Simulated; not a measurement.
**Charge state −1 of V_K (site 2) in K2MoO4 (C2/m)**

Wanted: the geometry of V_K (site 2) at charge −1 in K2MoO4 (C2/m), and the states that it brings. We take a cell of 56 host atoms with 1 K taken out.

Method: plane-wave PAW DFT, PBEsol; relaxation and single points of a defect supercell at fixed charge in a uniform background.

**1. The structure**

The cell holds 55 atoms: 15 K, 8 Mo and 32 O. Its edges and angles: a = 9.638 Å, b = 11.282 Å, c = 13.703 Å, α = 44.1°, β = 91.4°, γ = 81.4°. It derives from K2MoO4 (space group C2/m). Nearest the centre at fractional (0.138, 0.627, 0.362): O52 at 2.67 Å, O32 at 2.76 Å, O28 at 2.76 Å, O51 at 2.84 Å, O24 at 2.87 Å, O36 at 2.87 Å, O46 at 3.19 Å, O45 at 3.19 Å. The cell carries charge −1.

Screening for the image-charge correction: ε∞ = (2.71, 2.75, 2.72), ε0 = principal values (5.40, 6.49, 13.84), from a response run on this crystal (DFPT, PBEsol) at that run's own cell.

The cell's shortest repeat is 9.6 Å.

**2. Relaxing the atoms, PBEsol**

Each atom starts 0.05 Å or so off its site in a random direction: a symmetric start keeps its symmetry, and would miss off-centre moves and Jahn–Teller distortions. Forces are taken at one point at (¼, ¼, ¼). The cell holds 1 electron more than the neutral one, with a uniform background that keeps it neutral on the whole.

Input file qm1.relax/input.yaml:

```yaml
crystal:
  lattice:
    - [-3.24276049, 6.0559037, 6.76040207]
    - [9.04886798, 0.0, 6.73828767]
    - [12.29162847, 6.0559037, -0.0221144]
  atoms:
    - { symbol: K, position: [0.13761593, 0.62723073, 0.36238407] }
    - { symbol: K, position: [0.13761593, 0.62723073, 0.86238407] }
    - { symbol: K, position: [0.63761593, 0.12723073, 0.36238407] }
    - { symbol: K, position: [0.63761593, 0.12723073, 0.86238407] }
    - { symbol: K, position: [0.36238407, 0.87276927, 0.13761593] }
    - { symbol: K, position: [0.36238407, 0.87276927, 0.63761593] }
    - { symbol: K, position: [0.86238407, 0.37276927, 0.13761593] }
    - { symbol: K, position: [0.86238407, 0.37276927, 0.63761593] }
    - { symbol: K, position: [0.20372179, 0.04731594, 0.29627821] }
    - { symbol: K, position: [0.20372179, 0.04731594, 0.79627821] }
    - { symbol: K, position: [0.70372179, 0.54731594, 0.29627821] }
    - { symbol: K, position: [0.70372179, 0.54731594, 0.79627821] }
    - { symbol: K, position: [0.29627821, 0.45268406, 0.20372179] }
    - { symbol: K, position: [0.29627821, 0.45268406, 0.70372179] }
    - { symbol: K, position: [0.79627821, 0.95268406, 0.20372179] }
    - { symbol: K, position: [0.79627821, 0.95268406, 0.70372179] }
    - { symbol: Mo, position: [0.47504714, 0.29941831, 0.02495286] }
    - { symbol: Mo, position: [0.47504714, 0.29941831, 0.52495286] }
    - { symbol: Mo, position: [0.97504714, 0.79941831, 0.02495286] }
    - { symbol: Mo, position: [0.97504714, 0.79941831, 0.52495286] }
    - { symbol: Mo, position: [0.02495286, 0.20058169, 0.47504714] }
    - { symbol: Mo, position: [0.02495286, 0.20058169, 0.97504714] }
    - { symbol: Mo, position: [0.52495286, 0.70058169, 0.47504714] }
    - { symbol: Mo, position: [0.52495286, 0.70058169, 0.97504714] }
    - { symbol: O, position: [0.41436176, 0.51096924, 0.34694589] }
    - { symbol: O, position: [0.41436176, 0.51096924, 0.84694589] }
    - { symbol: O, position: [0.91436176, 0.01096924, 0.34694589] }
    - { symbol: O, position: [0.91436176, 0.01096924, 0.84694589] }
    - { symbol: O, position: [0.34694589, 0.72772311, 0.41436176] }
    - { symbol: O, position: [0.34694589, 0.72772311, 0.91436176] }
    - { symbol: O, position: [0.84694589, 0.22772311, 0.41436176] }
    - { symbol: O, position: [0.84694589, 0.22772311, 0.91436176] }
    - { symbol: O, position: [0.08563824, 0.98903076, 0.15305411] }
    - { symbol: O, position: [0.08563824, 0.98903076, 0.65305411] }
    - { symbol: O, position: [0.58563824, 0.48903076, 0.15305411] }
    - { symbol: O, position: [0.58563824, 0.48903076, 0.65305411] }
    - { symbol: O, position: [0.15305411, 0.77227689, 0.08563824] }
    - { symbol: O, position: [0.15305411, 0.77227689, 0.58563824] }
    - { symbol: O, position: [0.65305411, 0.27227689, 0.08563824] }
    - { symbol: O, position: [0.65305411, 0.27227689, 0.58563824] }
    - { symbol: O, position: [0.13656592, 0.22467252, 0.36343408] }
    - { symbol: O, position: [0.13656592, 0.22467252, 0.86343408] }
    - { symbol: O, position: [0.63656592, 0.72467252, 0.36343408] }
    - { symbol: O, position: [0.63656592, 0.72467252, 0.86343408] }
    - { symbol: O, position: [0.36343408, 0.27532748, 0.13656592] }
    - { symbol: O, position: [0.36343408, 0.27532748, 0.63656592] }
    - { symbol: O, position: [0.86343408, 0.77532748, 0.13656592] }
    - { symbol: O, position: [0.86343408, 0.77532748, 0.63656592] }
    - { symbol: O, position: [0.47534799, 0.14239928, 0.02465201] }
    - { symbol: O, position: [0.47534799, 0.14239928, 0.52465201] }
    - { symbol: O, position: [0.97534799, 0.64239928, 0.02465201] }
    - { symbol: O, position: [0.97534799, 0.64239928, 0.52465201] }
    - { symbol: O, position: [0.02465201, 0.35760072, 0.47534799] }
    - { symbol: O, position: [0.02465201, 0.35760072, 0.97534799] }
    - { symbol: O, position: [0.52465201, 0.85760072, 0.47534799] }
    - { symbol: O, position: [0.52465201, 0.85760072, 0.97534799] }
  supercell: [1, 1, 1]
  defects: [{ vacancy: 0 }]
total_charge: -1
basis:
  ecutwfc: 420
  xc_grid: 2
hamiltonian:
  xc: pbesol
kpoints:
  mp_grid: { grid: [1, 1, 1], shift: [0.25, 0.25, 0.25] }
scf:
  occupations: { method: fixed }
  max_iter: 60
output:
  forces: true
  charged_corrections:
    epsilon: [2.71, 2.75, 2.72]
    static_epsilon: [[6.43, 0.0, -0.24], [0.0, 13.84, 0.0], [-0.24, 0.0, 5.46]]
relax:
  f_tol: 0.02
  max_steps: 80
  random_displacement: { amplitude: 0.05, seed: 1433 }
checkpoint:
  write: "../qm1.relax.run"
  compress: false
  write_wavefunctions: true
  write_every: 100000
```

Started as:

```console
dft run input.yaml --threads 4 --pin off --max-ram 7536MiB --backend cpu --events-out ev --progress --plain --runs-dir out
```

Numbers of over 12 decimals in the logs are rounded to 6 here.

The log of the run:

```text
[... repeated set-up lines and file paths are left out, and long positions are rounded to six places ...]
Engine: dft, aarch64-unknown-linux-gnu
Pseudopotentials: kind: paw
Pseudopotential: K, paw, valence charge 9, recommended cutoff 420 eV (normal), K.paw
Pseudopotential: Mo, paw, valence charge 14, recommended cutoff 420 eV (normal), Mo.paw
Pseudopotential: O, paw, valence charge 6, recommended cutoff 420 eV (normal), O.paw
Functional definition: PBEsol
  exchange = pbesol_x
  correlation = pbesol_c
Crystal: 55 atoms, lattice volume = 1005.578 Å³
Basis set: ecut = 420 eV, 19613 PW (Γ), exchange–correlation on 144×160×192 points (8 copies of the dense FFT grid, shifted against one another)
Bands: 275, of which v1, the nominal top of the filled ones, is band 220 counted from 1 (219 counted from 0)
Symmetry: 1 space group operations
k-points: 1
Non-local potential: K, projectors of the file, l = 0: 3, l = 1: 2, l = 2: 2
Non-local potential: Mo, projectors of the file, l = 0: 3, l = 1: 2, l = 2: 2, l = 3: 1
Non-local potential: O, projectors of the file, l = 0: 2, l = 1: 2, l = 2: 1
PAW form: soft (Blöchl's): semilocal exchange-correlation on the pseudo side does not see the compensation charge
PAW frozen core: K, regenerated for the run's functional, and the local potential with it (the file was generated under x = pbe(κ = 0.804, μ = 0.219515), c = pbe(β = 0.066725))
PAW frozen core: Mo, regenerated for the run's functional, and the local potential with it (the file was generated under x = pbe(κ = 0.804, μ = 0.219515), c = pbe(β = 0.066725))
PAW frozen core: O, regenerated for the run's functional, and the local potential with it (the file was generated under x = pbe(κ = 0.804, μ = 0.219515), c = pbe(β = 0.066725))
PAW one-centre angular grid: K, 110 points (default); XC on 64 Gauss nodes
PAW one-centre angular grid: Mo, 590 points (default); XC on 64 Gauss nodes
PAW one-centre angular grid: O, 110 points (default); XC on 64 Gauss nodes
Initial density: superposition of atomic densities (neutral atoms scaled as one to the charged cell's electrons: chi_scale 0, normalization atom), corrected by the library's trained network
Initial wavefunctions: pseudopotential atomic-orbital guess
Functional: x = pbesol(κ = 0.804, μ = 0.123457), c = pbesol(β = 0.046)
SCF iter   1: F=—  HF=-79895.300858 eV  |F-HF|=—  |Δ(HF+E_count)|=         —  Δρ=1.29e-2  dr2=1.33e0  ethr=1.77e-3  ⟨swp⟩=5.0  Hψ=871  notcnv=0  defer=52
preconditioner: auto → Resta (q_TF=auto, 2.377 Å⁻¹)  ε∞=3.9  [insulator: Δε(μ)=4.007 eV  Ē_g=12.789 eV  n_scr=232 (ndim 8)  ℏωp=21.8 eV  f_vac=0.131  ε∞_Penn≈3.9]
SCF iter   2: F=—  HF=-79894.980915 eV  |F-HF|=—  |Δ(HF+E_count)|=   3.20e-1  Δρ=4.57e-3  dr2=3.04e-1  ethr=3.02e-4  ⟨swp⟩=2.0  Hψ=469  notcnv=0  defer=50
SCF iter   3: F=—  HF=-79894.932767 eV  |F-HF|=—  |Δ(HF+E_count)|=   4.81e-2  Δρ=2.02e-3  dr2=4.67e-2  ethr=6.91e-5  ⟨swp⟩=2.0  Hψ=324  notcnv=0  defer=52
SCF iter   4: F=—  HF=-79894.928292 eV  |F-HF|=—  |Δ(HF+E_count)|=   4.48e-3  Δρ=9.37e-4  dr2=1.12e-2  ethr=1.06e-5  ⟨swp⟩=2.0  Hψ=377  notcnv=0  defer=53
SCF iter   5: F=—  HF=-79894.928619 eV  |F-HF|=—  |Δ(HF+E_count)|=   3.28e-4  Δρ=6.97e-4  dr2=5.86e-3  ethr=2.54e-6  ⟨swp⟩=2.0  Hψ=400  notcnv=0  defer=53
SCF iter   6: F=—  HF=-79894.928414 eV  |F-HF|=—  |Δ(HF+E_count)|=   2.05e-4  Δρ=1.35e-4  dr2=2.34e-4  ethr=1.33e-6  ⟨swp⟩=2.0  Hψ=427  notcnv=0  defer=53
SCF iter   7: F=—  HF=-79894.928659 eV  |F-HF|=—  |Δ(HF+E_count)|=   2.45e-4  Δρ=1.42e-4  dr2=2.29e-4  ethr=5.31e-8  ⟨swp⟩=2.0  Hψ=398  notcnv=0  defer=53
SCF iter   8: F=-79894.928685 eV  HF=-79894.928672 eV  |F-HF|=1.30e-5  |Δ(HF+E_count)|=   1.21e-5  Δρ=2.81e-5  dr2=9.23e-6  ethr=2.27e-9  ⟨swp⟩=3.0  Hψ=894  notcnv=0
SCF 1 converged in 8 iterations: F = -79894.928685 eV  dr2 = 9.23e-6
  greatest PAW one-centre occupation: 0.999 electrons in one spin orbital (limit 2), on the Mo atom at site 18 (counted from 0), in its partial waves of l = 0
relax step   1: F+E_penalty+E_count = -79894.92868450 eV  Δ(F+E_penalty+E_count) = +0.000e0 eV  max|allowed force component| = 6.695e0 eV/Å  Δτ_max = 0.0000 Å  (8 SCF iters, dr2 threshold 1.00e-5 eV, accepted)
[... the SCF cycles and remarks between the steps are left out from here to the last step ...]
relax step   2: F+E_penalty+E_count = -79896.64353015 eV  Δ(F+E_penalty+E_count) = -1.715e0 eV  max|allowed force component| = 9.763e-1 eV/Å  Δτ_max = 0.1949 Å  (8 SCF iters, dr2 threshold 1.00e-4 eV, accepted)
relax step   3: F+E_penalty+E_count = -79896.91534927 eV  Δ(F+E_penalty+E_count) = -2.718e-1 eV  max|allowed force component| = 3.032e-1 eV/Å  Δτ_max = 0.2000 Å  (8 SCF iters, dr2 threshold 5.96e-5 eV, accepted)
relax step   4: F+E_penalty+E_count = -79896.94412506 eV  Δ(F+E_penalty+E_count) = -2.878e-2 eV  max|allowed force component| = 3.442e-2 eV/Å  Δτ_max = 0.0879 Å  (7 SCF iters, dr2 threshold 5.74e-6 eV, accepted)
SCF iter   1: F=—  HF=-79896.947694 eV  |F-HF|=—  |Δ(HF+E_count)|=         —  Δρ=1.13e-3  dr2=9.34e-3  ethr=3.47e-5  ⟨swp⟩=5.0  Hψ=588  notcnv=0  defer=53
SCF iter   2: F=—  HF=-79896.946082 eV  |F-HF|=—  |Δ(HF+E_count)|=   1.61e-3  Δρ=6.14e-4  dr2=2.25e-3  ethr=2.12e-6  ⟨swp⟩=2.0  Hψ=326  notcnv=0  defer=52
SCF iter   3: F=—  HF=-79896.945907 eV  |F-HF|=—  |Δ(HF+E_count)|=   1.75e-4  Δρ=3.70e-4  dr2=1.45e-3  ethr=5.11e-7  ⟨swp⟩=2.0  Hψ=406  notcnv=0  defer=45
SCF iter   4: F=—  HF=-79896.945706 eV  |F-HF|=—  |Δ(HF+E_count)|=   2.01e-4  Δρ=7.59e-5  dr2=5.70e-5  ethr=3.30e-7  ⟨swp⟩=2.0  Hψ=330  notcnv=0  defer=41
SCF iter   5: F=—  HF=-79896.945877 eV  |F-HF|=—  |Δ(HF+E_count)|=   1.71e-4  Δρ=4.33e-5  dr2=2.13e-5  ethr=1.30e-8  ⟨swp⟩=2.0  Hψ=410  notcnv=0  defer=41
SCF iter   6: F=—  HF=-79896.945876 eV  |F-HF|=—  |Δ(HF+E_count)|=   1.07e-6  Δρ=1.87e-5  dr2=3.75e-6  ethr=4.85e-9  ⟨swp⟩=2.0  Hψ=383  notcnv=0  defer=41
SCF iter   7: F=—  HF=-79896.945878 eV  |F-HF|=—  |Δ(HF+E_count)|=   1.47e-6  Δρ=5.70e-6  dr2=4.22e-7  ethr=8.53e-10  ⟨swp⟩=2.0  Hψ=376  notcnv=0  defer=41
SCF iter   8: F=—  HF=-79896.945878 eV  |F-HF|=—  |Δ(HF+E_count)|=   2.57e-7  Δρ=4.14e-6  dr2=2.03e-7  ethr=2.27e-11  ⟨swp⟩=4.0  Hψ=815  notcnv=0
SCF iter   9: F=-79896.945878 eV  HF=-79896.945878 eV  |F-HF|=1.57e-8  |Δ(HF+E_count)|=   1.55e-8  Δρ=8.68e-7  dr2=9.50e-9  ethr=2.27e-11  ⟨swp⟩=3.0  Hψ=709  notcnv=0
SCF 5 converged in 9 iterations: F = -79896.945878 eV  dr2 = 9.50e-9
relax step   5: F+E_penalty+E_count = -79896.94587814 eV  Δ(F+E_penalty+E_count) = -1.753e-3 eV  max|allowed force component| = 6.578e-3 eV/Å  Δτ_max = 0.0241 Å  (9 SCF iters, accepted)
NSCF: frozen V_eff on 1 k-points
the band table was solved once a step of the walk had ended and its energy, with any forces and stress, was formed, with the checks that follow a solve (1163 applications of the Hamiltonian). They found nothing against the state; [...]
SCF converged after 9 iterations
Free energy (F): -79896.945878 eV
Harris-Foulkes:  -79896.945878 eV  (|F-HF|=1.57e-8)
Internal energy: -79896.945878 eV  (E = F + TS)
E sigma→0 (E₀):  -79896.945878 eV
Fermi energy:    3.163905 eV
--- Per-component energies (eV) ---
  E_band       = -4280.719586
  E_kinetic    = 12902.150944
  E_local      = -37102.242800  (includes V_loc(G=0)·N_el)
  E_nonlocal   = 2892.580368
  E_hartree    = 13508.751964
  E_xc         = -5785.508543
  E_vxc        = -7262.199397  (∫ρ·V_xc dr)
  E_paw        = -41439.119997  (= ΣΔE_a)
  E_vpaw       = -2728.590093  (= ΣTr[D̂ρ^β])
  E_aug_tail   = 0.078571  (compensation charges beyond the density's cutoff)
  E_ewald      = -24878.058270
  E_core_change = 4.421885  (= ΣΔE_core)
  E_smearing   = -0.000000  (= −TS)
  E_closure    = -0.000000  (closes the sum)
  E_deformation_potential = -12.674936  (in the stress; not in F)
  Σ components = -79896.945878   (vs F -79896.945878, Δ=0.00e0)
--- Forces (eV/Å), atoms counted from 1 ---
  atom   1  K      0.00063110    -0.00297501     0.00038927
  atom   2  K      0.00221585     0.00252358     0.00164270
  [... 1 atom left out ...]
  atom   4  K      0.00014737    -0.00021573    -0.00162311
  [... 13 atoms left out ...]
  atom  18  Mo    -0.00388369    -0.00215661     0.00117821
  [... 5 atoms left out ...]
  atom  24  O     -0.00145333    -0.00159463    -0.00064512
  [... 3 atoms left out ...]
  atom  28  O     -0.00083684    -0.00113019     0.00469237
  [... 3 atoms left out ...]
  atom  32  O     -0.00002972    -0.00018249     0.00409268
  [... 3 atoms left out ...]
  atom  36  O     -0.00120173     0.00235049     0.00109075
  [... 8 atoms left out ...]
  atom  45  O      0.00166951     0.00092912    -0.00004049
  atom  46  O      0.00299307    -0.00106178     0.00040823
  [... 4 atoms left out ...]
  atom  51  O      0.00475916    -0.00098834    -0.00190038
  atom  52  O     -0.00032611    -0.00002585    -0.00102864
  [... 3 atoms left out ...]
  max |Σ_I F_I| component: 3.70e-5 eV/Å
--- Charged-cell corrections in eV (Makov–Payne, q = -1.000 e, ε = [[6.430, 0.000, -0.240], [0.000, 13.840, 0.000], [-0.240, 0.000, 5.460]]) ---
  F (periodic)     = -79896.945878  (uncorrected; the corrections below are reported, never added to it)
  E_corr1          = +0.250368  (monopole, q²α_M/2ε̄L, of the cell on which ε is isotropic)
  F Makov-Payne    = -79896.695510  (F + E_corr1; no measured alignment; for a localised charge, not one spread in a band: unchecked)
  no potential alignment in this run, which stands beside a crystal: run the host's input off dft write-host-input, and read the two finished runs by dft place-levels (neither reads a slab, a wire or a sheet, whose cell leaves a vacuum)
--- Band table (eV) ---
  k-point 0: bands = ["-56.9938", "-56.8874", "-56.8862", "-56.8763", [... 267 left out ...] "11.5623", "11.6784", "11.7161", "11.8081"]
--- Relaxed structure (5 steps of the walk, 5 accepted, 0 SCFs on fresh bases) ---
  F+E_penalty+E_count = -79896.94587814 eV   max|allowed force component| = 6.578e-3 eV/Å
  atoms:
    - { symbol: K, position: [0.139347, 0.628170, 0.862539] }
    - { symbol: K, position: [0.637119, 0.130287, 0.360242] }
    [... 1 atom left out ...]
    - { symbol: K, position: [0.340414, 0.853530, 0.159647] }
    [... 13 atoms left out ...]
    - { symbol: Mo, position: [0.971164, 0.804571, 0.018136] }
    [... 5 atoms left out ...]
    - { symbol: O, position: [0.425470, 0.505796, 0.350652] }
    [... 3 atoms left out ...]
    - { symbol: O, position: [0.359343, 0.742894, 0.412408] }
    [... 3 atoms left out ...]
    - { symbol: O, position: [0.087730, 1.014844, 0.141738] }
    [... 3 atoms left out ...]
    - { symbol: O, position: [0.148348, 0.781925, 0.075458] }
    [... 8 atoms left out ...]
    - { symbol: O, position: [0.377762, 0.261490, 0.647527] }
    - { symbol: O, position: [0.850851, 0.788024, 0.120976] }
    [... 4 atoms left out ...]
    - { symbol: O, position: [0.961447, 0.640897, 0.540977] }
    - { symbol: O, position: [0.021412, 0.353530, 0.476508] }
    [... 3 atoms left out ...]
```

It took 71 s on 4 threads of Arm Neoverse V1, shared host; peak memory 1.9 GiB.

Step by step:

| step | energy less that of the first step (eV) | largest force component (eV/Å) |
| --- | --- | --- |
| 1 | 0.0000 | 6.6952 |
| 2 | -1.7148 | 0.9763 |
| 3 | -1.9867 | 0.3032 |
| 4 | -2.0154 | 0.0344 |
| 5 | -2.0172 | 0.0066 |

The atoms that moved most (Å, from the sites as typed, ahead of the random displacement, the mean shift of all atoms taken out):

| atom | dx | dy | dz | length |
| --- | --- | --- | --- | --- |
| K13 | -0.148 | -0.301 | 0.026 | 0.337 |
| K4 | 0.166 | -0.001 | -0.281 | 0.326 |
| K14 | -0.148 | 0.278 | 0.028 | 0.316 |
| O53 | 0.008 | -0.260 | 0.073 | 0.270 |
| O54 | 0.010 | 0.251 | 0.070 | 0.261 |
| O51 | 0.230 | 0.013 | -0.107 | 0.254 |
| O32 | 0.086 | -0.057 | 0.186 | 0.213 |
| O28 | 0.071 | 0.062 | 0.184 | 0.207 |

The largest force component ends at 0.0066 eV/Å, within the tolerance of 0.02 eV/Å. The energy fell by 2.02 eV, counted from the randomly displaced start.

The atoms nearest to the centre after the run:

| atom | distance (Å) |
| --- | --- |
| O52 | 2.723 |
| O36 | 2.954 |
| O28 | 2.964 |
| O32 | 2.966 |
| O24 | 2.967 |
| O51 | 3.093 |
| K4 | 3.103 |
| O45 | 3.343 |
| K13 | 3.357 |
| O46 | 3.360 |
| K14 | 3.375 |

(Part 1 of 2 ends here.)

[Logs are printed without paths, hosts, clocks, repeated set-up lines and the standing remarks that a program may print on its own settings, such as how far it seeks lower states.]

[Hosts, paths, dates, database ids (printed as entryN), source tags and the programs' standing remarks are cut or masked in the printed files.]

[A defect's name tells the site on which it was built; relaxed atoms can leave that site.]

[For some hosts the program warned that the k-mesh of the response run may be too coarse for force constants and the static dielectric constant; such warnings are not shown here.]
